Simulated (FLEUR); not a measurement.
Records of electronic-structure calculations.

```cif
data_tbtl
_symmetry_space_group_name_H-M 'Pm-3m'
_symmetry_Int_Tables_number 221
_cell_length_a 3.7600
_cell_length_b 3.7600
_cell_length_c 3.7600
_cell_angle_alpha 90.000
_cell_angle_beta 90.000
_cell_angle_gamma 90.000
_cell_volume 53.16
loop_
_atom_site_label
_atom_site_type_symbol
_atom_site_symmetry_multiplicity
_atom_site_Wyckoff_symbol
_atom_site_fract_x
_atom_site_fract_y
_atom_site_fract_z
_atom_site_occupancy
Tb1 Tb 1 a 0.00000 0.00000 0.00000 1
Tl1 Tl 1 b 0.50000 0.50000 0.50000 1
_calc_subject 'Magnetic state of TbTl from several starts'
_calc_method 'PBE with U = 6 eV on Tb f; all-electron FLAPW, Dirac cores, scalar-relativistic bands (and 1 further level or step)'
_calc_program 'FLEUR MaX-R8.1'
_calc_settings_of_one_run 'kmax 3.6 1/bohr, gmax 10.8 1/bohr, muffin tin radii Tb: 2.8, Tl: 2.8 bohr, lmax Tb: [10, 8], Tl: [10, 8], hist occupations, smearing width 0.08 eV, mixer Anderson, mixing 0.05, max iterations 130, stop 0.0001 me/bohr³, collinear spin, 6×6×6 k-mesh, double counting FLL, mesh matched on, seeded occupations whole cubic f orbitals, Hund's first rule, starting moments 6 0 μB'
_calc_cost '4 runs, 5.7 min in all on 4 MPI ranks of Intel Xeon Platinum 8259CL at 2.50GHz (Skylake/Cascade Lake), shared host (the runs of this entry)'
_calc_notes 'The run is spin-polarised, with a total moment of 6.42 μB a cell. Known weakness: open f shell state may not be lowest. The f shell was seeded by Hund’s rules, so the run need not end in the lowest state; crystal-field states that mix several m can carry less. Only 3 starts were tried; other patterns of signs, canted and longer-period orders were not.'
_calc_lowest_state_found 'ferromagnetic (initial ferro +)'
_calc_largest_site_spin_moment '6.24 μB'
_calc_next_finished_state 'antiferromagnetic, 11.4 meV a seeded atom higher'
_calc_orbital_moment_on_the_atom_of_largest_spin_along_its_spin_spin_orbit_run '2.94 μB'
_calc_spin_plus_orbital_moment 'Tb 9.13 μB'
```

[Logs and program files are shortened in this print: banners, set-up blocks, solver, clock and traceback lines can be left out without a mark of their own.]

[Logs are printed without paths, hosts, clocks, repeated set-up lines and the standing remarks that a program may print on its own settings, such as how far it seeks lower states.]

[Hosts, paths, dates, database ids (printed as entryN), source tags and the programs' standing remarks are cut or masked in the printed files.]

[Where a cell is said to come from a database of computed structures, the database is the Materials Project.]
